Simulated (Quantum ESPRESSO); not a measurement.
# How the form of the Hubbard term moves the magnetism of DyIn3

One start of DyIn3 is run at each rung of the form of the Hubbard term.

Program: Quantum ESPRESSO 7.5. Level of theory: PBE with U = 6 eV on Dy f (atomic projectors); plane waves with SSSP 1.3 efficiency PBE potentials, no spin-orbit coupling (settings of the first rung). Results are calculated unless marked as measured.

**1. The structure**

It takes space group Pm-3m (No. 221, cubic). The conventional cell has a = 4.611 Å, b = 4.611 Å, c = 4.611 Å, α = 90.00°, β = 90.00°, γ = 90.00°. Dy has 12 In at 3.26 Å nearest. In has 4 Dy at 3.26 Å and 8 In at 3.26 Å nearest. Farther neighbours are not listed.

Coordinates:

```cif
data_structure
_symmetry_space_group_name_H-M 'P 1'
_symmetry_Int_Tables_number 1
_cell_length_a 4.6114
_cell_length_b 4.6114
_cell_length_c 4.6114
_cell_angle_alpha 90.000
_cell_angle_beta 90.000
_cell_angle_gamma 90.000
_cell_volume 98.06
loop_
_atom_site_label
_atom_site_type_symbol
_atom_site_fract_x
_atom_site_fract_y
_atom_site_fract_z
_atom_site_occupancy
Dy1 Dy 0.00000 0.00000 0.00000 1
In2 In 0.50000 0.00000 0.50000 1
In3 In 0.00000 0.50000 0.50000 1
In4 In 0.50000 0.50000 0.00000 1
```

The cell comes from Materials Project 2023-11-01, a database of computed structures, and need not be the stable phase.

**2. Rung 1, start ferro +**

pw.in

```
&CONTROL
  calculation = 'scf'
  prefix = 'pwscf'
  outdir = './tmp'
  pseudo_dir = './pseudo'
  disk_io = 'nowf'
  tprnfor = .true.
  tstress = .true.
/
&SYSTEM
  ibrav = 0
  celldm(1) = 8
  nat = 4
  ntyp = 2
  ecutwfc = 50
  ecutrho = 400
  nbnd = 41
  occupations = 'smearing'
  smearing = 'fd'
  degauss = 0.00367493
  nspin = 2
  starting_magnetization(1) = 0.25
  starting_magnetization(2) = 0
/
&ELECTRONS
  conv_thr = 8d-09
  electron_maxstep = 150
  mixing_beta = 0.3
  diagonalization = 'cg'
/
ATOMIC_SPECIES
Dy    162.5000 Dy.paw.z_20.atompaw.wentzcovitch.v1.2.upf
In    114.8180 In.pbe-dn-rrkjus_psl.0.2.2.UPF
CELL_PARAMETERS alat
   1.0892777563425    0.0000000000000    0.0000000000000
   0.0000000000000    1.0892777563425    0.0000000000000
   0.0000000000000    0.0000000000000    1.0892777563425
ATOMIC_POSITIONS crystal
Dy      0.0000000000    0.0000000000    0.0000000000
In      0.5000000000    0.0000000000    0.5000000000
In      0.0000000000    0.5000000000    0.5000000000
In      0.5000000000    0.5000000000    0.0000000000
K_POINTS automatic
6 6 6 0 0 0
HUBBARD {atomic}
U Dy-4f 6.0000
```

Command:

```console
> OMP_NUM_THREADS=1 mpirun -n 2 pw.x -nk 2 -in pw.in > pw.out
```

The log of the run:

```text
Program PWSCF v.7.5 starts

     file Dy.paw.z_20.atompaw.wentzcovitch.v1.2.upf: wavefunction(s)  6S 0P 5D 0D 4F 0F renormalized
     file In.pbe-dn-rrkjus_psl.0.2.2.UPF: wavefunction(s)  5S renormalized
     Message from routine setup:
     using ibrav=0 with symmetry is DISCOURAGED, use correct ibrav instead

     K-points division:     npool     =       2
     Subspace diagonalization in iterative solution of the eigenvalue problem:

     bravais-lattice index     =            0
     lattice parameter (alat)  =       8.0000  a.u.
     unit-cell volume          =     661.7377 (a.u.)^3
     number of atoms/cell      =            4
     number of atomic types    =            2
     number of electrons       =        59.00
     number of Kohn-Sham states=           41
     kinetic-energy cutoff     =      50.0000  Ry
     charge density cutoff     =     400.0000  Ry
     scf convergence threshold =      8.0E-09
     mixing beta               =       0.3000
     number of iterations used =            8  plain     mixing
     Exchange-correlation= PBE
                           (   1   4   3   4   0   0   0)
     Hubbard projectors: atomic
     Hubbard parameters of DFT+U (Dudarev formulation) in eV:
     U(Dy-4f) =  6.0000

     Internal variables: lda_plus_u =T, lda_plus_u_kind = 0

     Internal variables: orbital_resolved =F, hub_pot_fix =F, apply_U = F

     celldm(1)=   8.000000  celldm(2)=   0.000000  celldm(3)=   0.000000
     celldm(4)=   0.000000  celldm(5)=   0.000000  celldm(6)=   0.000000

     crystal axes: (cart. coord. in units of alat)
               a(1) = (   1.089278   0.000000   0.000000 )
               a(2) = (   0.000000   1.089278   0.000000 )
               a(3) = (   0.000000   0.000000   1.089278 )

     reciprocal axes: (cart. coord. in units 2 pi/alat)
               b(1) = (  0.918039  0.000000  0.000000 )
               b(2) = (  0.000000  0.918039  0.000000 )
               b(3) = (  0.000000  0.000000  0.918039 )

     PseudoPot. # 1 for Dy read from file:
     Dy.paw.z_20.atompaw.wentzcovitch.v1.2.upf
     Pseudo is Projector augmented-wave + core cor, Zval = 20.0

     PseudoPot. # 2 for In read from file:
     In.pbe-dn-rrkjus_psl.0.2.2.UPF
     Pseudo is Ultrasoft + core correction, Zval = 13.0

     atomic species   valence    mass     pseudopotential
     Dy               20.00   162.50000     Dy( 1.00)
     In               13.00   114.81800     In( 1.00)

     Starting magnetic structure
     atomic species   magnetization
     Dy              0.250
     In              0.000

     48 Sym. Ops., with inversion, found

   Cartesian axes

     site n.     atom                  positions (alat units)
         1        Dy     tau(   1) = (   0.0000000   0.0000000   0.0000000  )
         2        In     tau(   2) = (   0.5446389   0.0000000   0.5446389  )
         3        In     tau(   3) = (   0.0000000   0.5446389   0.5446389  )
         4        In     tau(   4) = (   0.5446389   0.5446389   0.0000000  )

     number of k points=    20  Fermi-Dirac smearing, width (Ry)=  0.0037
                       cart. coord. in units 2pi/alat
        k(    1) = (   0.0000000   0.0000000   0.0000000), wk =   0.0046296
        k(    2) = (   0.0000000   0.0000000   0.1530066), wk =   0.0277778
        k(    3) = (   0.0000000   0.0000000   0.3060132), wk =   0.0277778
        k(    4) = (   0.0000000   0.0000000  -0.4590197), wk =   0.0138889
        k(    5) = (   0.0000000   0.1530066   0.1530066), wk =   0.0555556
        [... 15 further k-points ...]

     Dense  grid:    89199 G-vectors     FFT dimensions: (  60,  60,  60)

     Smooth grid:    31463 G-vectors     FFT dimensions: (  40,  40,  40)

     Generating pointlists ...
     new r_m :   0.3177 (alat units)  2.5418 (a.u.) for type    1
     new r_m :   0.3177 (alat units)  2.5418 (a.u.) for type    2

     Initial potential from superposition of free atoms

     starting charge      58.9850, renormalised to      59.0000

     STARTING HUBBARD OCCUPATIONS:

     =================== HUBBARD OCCUPATIONS ===================
     ------------------------ ATOM    1 ------------------------
     Tr[ns(  1)] (up, down, total) =   7.00000  2.00000  9.00000
     Atomic magnetic moment for atom   1 =   5.00000
     [... lines left out ...]
     Number of occupied Hubbard levels =    9.0000

     Atomic wfc used for Hubbard projectors are NOT orthogonalized

     Starting wfcs are   59 randomized atomic wfcs
     Checking if some PAW data can be deallocated...

     Self-consistent Calculation

     iteration #  1     ecut=    50.00 Ry     beta= 0.30
     CG style diagonalization
     ethr =  1.00E-02,  avg # of iterations =  2.2

     =================== HUBBARD OCCUPATIONS ===================
     ------------------------ ATOM    1 ------------------------
     Tr[ns(  1)] (up, down, total) =   7.01167  4.94685 11.95852
     Atomic magnetic moment for atom   1 =   2.06482
     [... lines left out ...]
     Number of occupied Hubbard levels =   11.9585

     total energy              =   -1208.58092362 Ry
     estimated scf accuracy    <       4.74532562 Ry

     total magnetization       =     2.74 Bohr mag/cell
     absolute magnetization    =     2.75 Bohr mag/cell

     iteration #  2     ecut=    50.00 Ry     beta= 0.30
     CG style diagonalization
     ethr =  8.04E-03,  avg # of iterations =  3.3

     total energy              =   -1207.87452797 Ry
     estimated scf accuracy    <      64.53269860 Ry

     total magnetization       =     0.54 Bohr mag/cell
     absolute magnetization    =     0.85 Bohr mag/cell

     [... further iterations left out ...]

     iteration # 40     ecut=    50.00 Ry     beta= 0.30
     CG style diagonalization
     ethr =  3.72E-09,  avg # of iterations =  3.9

     total energy              =   -1211.79737181 Ry
     estimated scf accuracy    <       0.00000045 Ry

     total magnetization       =     4.36 Bohr mag/cell
     absolute magnetization    =     4.46 Bohr mag/cell

     iteration # 41     ecut=    50.00 Ry     beta= 0.30
     CG style diagonalization
     ethr =  7.65E-10,  avg # of iterations =  5.0

     Magnetic moment per site  (integrated on atomic sphere of radius R)
     atom   1 (R=0.318)  charge= 18.2819  magn=  4.3627
     atom   2 (R=0.318)  charge= 11.8302  magn= -0.0044
     atom   3 (R=0.318)  charge= 11.8302  magn= -0.0044
     atom   4 (R=0.318)  charge= 11.8302  magn= -0.0044

     End of self-consistent calculation

     =================== HUBBARD OCCUPATIONS ===================
     ------------------------ ATOM    1 ------------------------
     Tr[ns(  1)] (up, down, total) =   6.99183  2.66627  9.65810
     Atomic magnetic moment for atom   1 =   4.32555
     [... lines left out ...]
     Number of occupied Hubbard levels =    9.6581

     [... lines left out ...]
     the Fermi energy is    12.2438 ev

!    total energy              =   -1211.79737370 Ry
     estimated scf accuracy    <          5.3E-09 Ry
     smearing contrib. (-TS)   =      -0.00272352 Ry
     internal energy E=F+TS    =   -1211.79465018 Ry

     The total energy is F=E-TS. E is the sum of the following terms:
     one-electron contribution =    -283.11663626 Ry
     hartree contribution      =     189.10274282 Ry
     xc contribution           =    -171.22842407 Ry
     ewald contribution        =    -467.37840881 Ry
     Hubbard energy            =       0.06955324 Ry
     one-center paw contrib.   =    -479.24347712 Ry

     total magnetization       =     4.36 Bohr mag/cell
     absolute magnetization    =     4.46 Bohr mag/cell

     convergence has been achieved in  41 iterations

     Forces acting on atoms (cartesian axes, Ry/au):

     atom    1 type  1   force =     0.00000000    0.00000000    0.00000000
     atom    2 type  2   force =     0.00000000    0.00000000    0.00000000
     atom    3 type  2   force =     0.00000000    0.00000000    0.00000000
     atom    4 type  2   force =     0.00000000    0.00000000    0.00000000

     Total force =     0.000000     Total SCF correction =     0.000000

     Computing stress (Cartesian axis) and pressure

          total   stress  (Ry/bohr**3)                   (kbar)     P=       40.65
   0.00027632   0.00000000   0.00000000           40.65        0.00        0.00
   0.00000000   0.00027632   0.00000000            0.00       40.65        0.00
   0.00000000   0.00000000   0.00027632            0.00        0.00       40.65

=------------------------------------------------------------------------------=
   JOB DONE.
=------------------------------------------------------------------------------=
```

Run time: 6.7 min. Hardware: 2 MPI ranks of Arm Neoverse V2, shared host; peak memory 1.1 GiB.

Spin moment in the atom's sphere by atom:

```tsv
atom	spin moment in the atom's sphere (μB)
Dy1	4.36
In2	0.00
In3	0.00
In4	0.00
```

Numbers from this step:

```yaml
magnetization: 4.363 μB
final_state: ferromagnetic
```

**3. Rung 2, start ferro +**

pw.in: that of step 2 with these lines changed.

```diff
@@ -6,4 +6,2 @@
   disk_io = 'nowf'
-  tprnfor = .true.
-  tstress = .true.
 /
@@ -44,3 +42,3 @@
 6 6 6 0 0 0
-HUBBARD {atomic}
+HUBBARD {norm-atomic}
 U Dy-4f 6.0000
```

The log of the run:

```text
     [... lines left out ...]
Program PWSCF v.7.5 starts
     [... lines left out ...]
     number of atoms/cell      =            4
     [... lines left out ...]
     number of electrons       =        59.00
     number of Kohn-Sham states=           41
     kinetic-energy cutoff     =      50.0000  Ry
     charge density cutoff     =     400.0000  Ry
     scf convergence threshold =      8.0E-09
     [... lines left out ...]
     48 Sym. Ops., with inversion, found
     [... lines left out ...]
     number of k points=    20  Fermi-Dirac smearing, width (Ry)=  0.0037
     [... lines left out ...]
     iteration # 59     ecut=    50.00 Ry     beta= 0.30
     [... lines left out ...]
     Magnetic moment per site  (integrated on atomic sphere of radius R)
     atom   1 (R=0.318)  charge= 18.2809  magn=  4.3658
     atom   2 (R=0.318)  charge= 11.8303  magn= -0.0043
     atom   3 (R=0.318)  charge= 11.8303  magn= -0.0043
     atom   4 (R=0.318)  charge= 11.8303  magn= -0.0043
     [... lines left out ...]
     Tr[ns(  1)] (up, down, total) =   6.97788  2.65830  9.63617
     [... lines left out ...]
     the Fermi energy is    12.2452 ev
!    total energy              =   -1211.79338064 Ry
     estimated scf accuracy    <          1.4E-09 Ry
     smearing contrib. (-TS)   =      -0.00274253 Ry
     [... lines left out ...]
     total magnetization       =     4.37 Bohr mag/cell
     absolute magnetization    =     4.46 Bohr mag/cell
     convergence has been achieved in  59 iterations
```

Wall time 9.6 min (2 MPI ranks); peak memory 1.1 GiB.

Spin moment in the atom's sphere by atom:

```tsv
atom	spin moment in the atom's sphere (μB)
Dy1	4.37
In2	0.00
In3	0.00
In4	0.00
```

Read from the output:

* magnetization: 4.367 μB
* final state: ferromagnetic

**4. Rung 3, start ferro +**

pw.in: that of step 3 with these lines changed.

```diff
@@ -6,2 +6,4 @@
   disk_io = 'nowf'
+  tprnfor = .true.
+  tstress = .true.
 /
@@ -42,3 +44,3 @@
 6 6 6 0 0 0
-HUBBARD {norm-atomic}
+HUBBARD {ortho-atomic}
 U Dy-4f 6.0000
```

The log of the run:

```text
     [... lines left out ...]
Program PWSCF v.7.5 starts
     [... lines left out ...]
     number of atoms/cell      =            4
     [... lines left out ...]
     number of electrons       =        59.00
     number of Kohn-Sham states=           41
     kinetic-energy cutoff     =      50.0000  Ry
     charge density cutoff     =     400.0000  Ry
     scf convergence threshold =      8.0E-09
     [... lines left out ...]
     48 Sym. Ops., with inversion, found
     [... lines left out ...]
     number of k points=    20  Fermi-Dirac smearing, width (Ry)=  0.0037
     [... lines left out ...]
     iteration # 32     ecut=    50.00 Ry     beta= 0.30
     [... lines left out ...]
     Magnetic moment per site  (integrated on atomic sphere of radius R)
     atom   1 (R=0.318)  charge= 18.2852  magn=  4.3369
     atom   2 (R=0.318)  charge= 11.8288  magn= -0.0051
     atom   3 (R=0.318)  charge= 11.8288  magn= -0.0051
     atom   4 (R=0.318)  charge= 11.8288  magn= -0.0051
     [... lines left out ...]
     Tr[ns(  1)] (up, down, total) =   6.96526  2.68078  9.64604
     [... lines left out ...]
     the Fermi energy is    12.2321 ev
!    total energy              =   -1211.79111031 Ry
     estimated scf accuracy    <          7.3E-09 Ry
     smearing contrib. (-TS)   =      -0.00252462 Ry
     [... lines left out ...]
     total magnetization       =     4.33 Bohr mag/cell
     absolute magnetization    =     4.43 Bohr mag/cell
     convergence has been achieved in  32 iterations
     [... lines left out ...]
     Total force =     0.000000     Total SCF correction =     0.000000
     [... lines left out ...]
          total   stress  (Ry/bohr**3)                   (kbar)     P=       48.20
     [... lines left out ...]
```

It took 6.2 min on 2 MPI ranks; peak memory 1.1 GiB; 12 min of CPU time.

This step gave:

```yaml
magnetization: 4.332 μB
final_state: ferromagnetic
largest_moment: 4.337 μB
```

**5. Rung 4, start ferro +**

pw.in: that of step 4 with these lines changed.

```diff
@@ -44,3 +44,4 @@
 6 6 6 0 0 0
-HUBBARD {ortho-atomic}
-U Dy-4f 6.0000
+HUBBARD {atomic}
+U Dy-4f 6.7000
+J0 Dy-4f 0.7000
```

The log of the run:

```text
     [... lines left out ...]
Program PWSCF v.7.5 starts
     [... lines left out ...]
     number of atoms/cell      =            4
     [... lines left out ...]
     number of electrons       =        59.00
     number of Kohn-Sham states=           41
     kinetic-energy cutoff     =      50.0000  Ry
     charge density cutoff     =     400.0000  Ry
     scf convergence threshold =      8.0E-09
     [... lines left out ...]
     48 Sym. Ops., with inversion, found
     [... lines left out ...]
     number of k points=    20  Fermi-Dirac smearing, width (Ry)=  0.0037
     [... lines left out ...]
     iteration # 39     ecut=    50.00 Ry     beta= 0.30
     [... lines left out ...]
     Magnetic moment per site  (integrated on atomic sphere of radius R)
     atom   1 (R=0.318)  charge= 18.2321  magn=  4.5386
     atom   2 (R=0.318)  charge= 11.8345  magn=  0.0013
     atom   3 (R=0.318)  charge= 11.8345  magn=  0.0013
     atom   4 (R=0.318)  charge= 11.8345  magn=  0.0013
     [... lines left out ...]
     Tr[ns(  1)] (up, down, total) =   7.00150  2.52268  9.52418
     [... lines left out ...]
     the Fermi energy is    12.3137 ev
!    total energy              =   -1211.66396288 Ry
     estimated scf accuracy    <          1.2E-09 Ry
     smearing contrib. (-TS)   =      -0.00367956 Ry
     [... lines left out ...]
     total magnetization       =     4.57 Bohr mag/cell
     absolute magnetization    =     4.64 Bohr mag/cell
     convergence has been achieved in  39 iterations
     [... lines left out ...]
     Total force =     0.000000     Total SCF correction =     0.000000
     [... lines left out ...]
          total   stress  (Ry/bohr**3)                   (kbar)     P=       35.94
     [... lines left out ...]
```

It took 7 min on 2 MPI ranks; peak memory 1.1 GiB.

Read from the output:

- magnetization: 4.575 μB
- final state: ferromagnetic
- largest moment: 4.539 μB

**6. Rung 5, start ferro +**

pw.in: that of step 5 with these lines changed.

```diff
@@ -6,4 +6,2 @@
   disk_io = 'nowf'
-  tprnfor = .true.
-  tstress = .true.
 /
@@ -46,2 +44,2 @@
 U Dy-4f 6.7000
-J0 Dy-4f 0.7000
+J Dy-4f 0.7000
```

The log of the run:

```text
     [... lines left out ...]
Program PWSCF v.7.5 starts
     [... lines left out ...]
     number of atoms/cell      =            4
     [... lines left out ...]
     number of electrons       =        59.00
     number of Kohn-Sham states=           41
     kinetic-energy cutoff     =      50.0000  Ry
     charge density cutoff     =     400.0000  Ry
     scf convergence threshold =      8.0E-09
     [... lines left out ...]
     48 Sym. Ops., with inversion, found
     [... lines left out ...]
     number of k points=    20  Fermi-Dirac smearing, width (Ry)=  0.0037
     [... lines left out ...]
     iteration # 72     ecut=    50.00 Ry     beta= 0.30
     [... lines left out ...]
     Magnetic moment per site  (integrated on atomic sphere of radius R)
     atom   1 (R=0.318)  charge= 18.2791  magn=  4.3716
     atom   2 (R=0.318)  charge= 11.8305  magn= -0.0040
     atom   3 (R=0.318)  charge= 11.8305  magn= -0.0040
     atom   4 (R=0.318)  charge= 11.8305  magn= -0.0040
     [... lines left out ...]
     Tr[ns(  1)] (up, down, total) =   6.99228  2.65888  9.65117
     [... lines left out ...]
     the Fermi energy is    12.2476 ev
!    total energy              =   -1211.79347344 Ry
     estimated scf accuracy    <          5.3E-09 Ry
     smearing contrib. (-TS)   =      -0.00278317 Ry
     [... lines left out ...]
     total magnetization       =     4.37 Bohr mag/cell
     absolute magnetization    =     4.46 Bohr mag/cell
     convergence has been achieved in  72 iterations
```

It took 12 min on 2 MPI ranks; peak memory 1.1 GiB; 24 min of CPU time.

Read from the output:

| Property | Result |
| --- | --- |
| magnetization | 4.374 μB |
| final state | ferromagnetic |
| largest moment | 4.372 μB |

**7. Side by side**

Ladder, by row:

```tsv
rung	U	state from the first start	moment, first (μB)	CPU time (s)
1	Dy f U 6.0 Dudarev atomic	ferromagnetic	4.363	809.1
2	Dy f U 6.0 Dudarev norm-atomic	ferromagnetic	4.366	1152
3	Dy f U 6.0 Dudarev ortho-atomic	ferromagnetic	4.337	739.6
4	Dy f U 6.7 J 0.7 with J0 atomic	ferromagnetic	4.539	835.2
5	Dy f U 6.7 J 0.7 Liechtenstein atomic	ferromagnetic	4.372	1437
```

**8. Summary of results**

```yaml
range_of_the_largest_moment_first_start: 4.34 to 4.54 μB
range_of_cpu_time: 12 min to 24 min
```

In words: At one U the projectors alone (rungs 1, 2 and 3) move the moment of the first start from 4.337 to 4.366 μB. The last rungs raise U by J and add J in two forms, which give 4.54 and 4.37 μB. Open 4f shells have many stationary orbital fillings, so the state need not be the lowest, and spin-only moments miss the orbital part.

[Logs and program files are shortened in this print: banners, set-up blocks, solver, clock and traceback lines can be left out without a mark of their own.]

[Logs are printed without paths, hosts, clocks, repeated set-up lines and the standing remarks that a program may print on its own settings, such as how far it seeks lower states.]

[Hosts, paths, dates, database ids (printed as entryN), source tags and the programs' standing remarks are cut or masked in the printed files.]

[Where a cell is said to come from a database of computed structures, the database is the Materials Project.]
